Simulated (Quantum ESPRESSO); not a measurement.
## GaP: pressure against volume, fitted and tested on a withheld row

System: GaP, 1 Ga and 1 P in the cell, space group F-43m. From the study “GaP (F-43m): from strain to phonon shift”.

Method: DFT PBE, scalar-relativistic, plane waves, PseudoDojo norm-conserving pseudopotentials (Quantum ESPRESSO 7.5). Settings shared by all rows: cutoff 88 Ry, 8×8×8 k-mesh, fixed occupations, SCF threshold 1.00e-12 Ry.

Each row is one run; the cell is scaled evenly and the fractional positions agree within 0.0002.

The table, with one value held back (times on 4 MPI ranks of Intel Xeon 6975P-C (Granite Rapids), shared host):

| volume (Å³/atom) | pressure (GPa) | time |
| --- | --- | --- |
| 19.636 | 5.463 | 5.3 s |
| 20.263 | 2.508 | 5.9 s |
| 20.89 | ? | 5.8 s |
| 21.516 | -2.118 | 5.6 s |
| 22.143 | -3.911 | 5.6 s |

**Question.** What pressure should the row at volume = 20.89 Å³/atom hold? Fit a suitable law to the other rows.

**Law.** The bulk modulus is B = −dP/d ln V, and it changes with volume, so the pressure is fitted as a parabola in u = ln(V/20.89). In symbols, P = c0 + c1 u + c2 u², with pressure in GPa.

**Fit.** Least squares on 4 rows gives c0 = -2.5050e-4, c1 = -77.2842 and c2 = 175.856.

| volume (Å³/atom) | u | computed | fit | computed − fit |
| --- | --- | --- | --- | --- |
| 19.636 | -0.061906 | 5.463 | 5.4580 | 0.0050 |
| 20.263 | -0.030474 | 2.508 | 2.5182 | -0.0102 |
| 21.516 | 0.029526 | -2.118 | -2.1289 | 0.0109 |
| 22.143 | 0.058251 | -3.911 | -3.9054 | -0.0056 |

At V = 20.89, where u = 0, the slope gives B = −dP/d ln V = 77.3 GPa. The fit crosses zero pressure at u = -3.2e-6, V = 20.89 Å³/atom.

**Prediction.** At volume = 20.89 Å³/atom, u = 0, so the law predicts -0.0003 GPa. The computed value is 0.003 GPa, 0.0033 above the prediction. The row lies between fitted rows, so this is an interpolation.

[Hosts, paths, dates, database ids (printed as entryN), source tags and the programs' standing remarks are cut or masked in the printed files.]
